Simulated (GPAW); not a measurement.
Planning a run of GPAW 26.7.0 on CsPbBr3 (Pm-3m). The input:

```python
import json
import numpy as np
from gpaw.mpi import world
from gpaw import GPAW

calc = GPAW('gs.gpw').fixed_density(kpts={'size': (4, 4, 4), 'gamma': True},
    parallel={'domain': 1, 'band': 1},
    txt='nscf.txt')
calc.diagonalize_full_hamiltonian(nbands=352)
calc.write('full.gpw', mode='all')
res = {}
kpts = calc.get_ibz_k_points()
res['kpts'] = kpts
res['eigenvalues'] = [calc.get_eigenvalues(kpt=k) for k in range(len(kpts))]
res['n_electrons'] = calc.get_number_of_electrons()

if world.rank == 0:
    with open('result.json', 'w') as f:
        json.dump(res, f, default=lambda x: x.tolist())
```

```sh
mpirun -n 4 gpaw python run.py
```

The stored states that it reads are on a 4×4×4 mesh. It takes space group Pm-3m (No. 221, cubic). The conventional cell has a = 5.949 Å, b = 5.949 Å, c = 5.949 Å, α = 90.00°, β = 90.00°, γ = 90.00°. Cs has 12 Br at 4.21 Å nearest. Nearest to Pb lie 6 Br at 2.97 Å. Br has 2 Pb at 2.97 Å and 4 Cs at 4.21 Å nearest. Farther neighbours and most contacts between anions are not listed.

Q: Estimate wall time and host memory on 4 MPI ranks of Arm Neoverse V1, shared host.

It took 4.6 min; on shared hardware allow 2.3 min to 9.1 min. Peak host memory was 7.6 GiB.

[Paths, hosts, dates, memory and timing lines, banners, echoed tables and standing remarks are left out of the program output.]

[Logs are printed without paths, hosts, clocks, repeated set-up lines and the standing remarks that a program may print on its own settings, such as how far it seeks lower states.]

[Runs of the session that timed out or met a known fault of the program may be left out.]

[Hosts, paths, dates, database ids (printed as entryN), source tags and the programs' standing remarks are cut or masked in the printed files.]
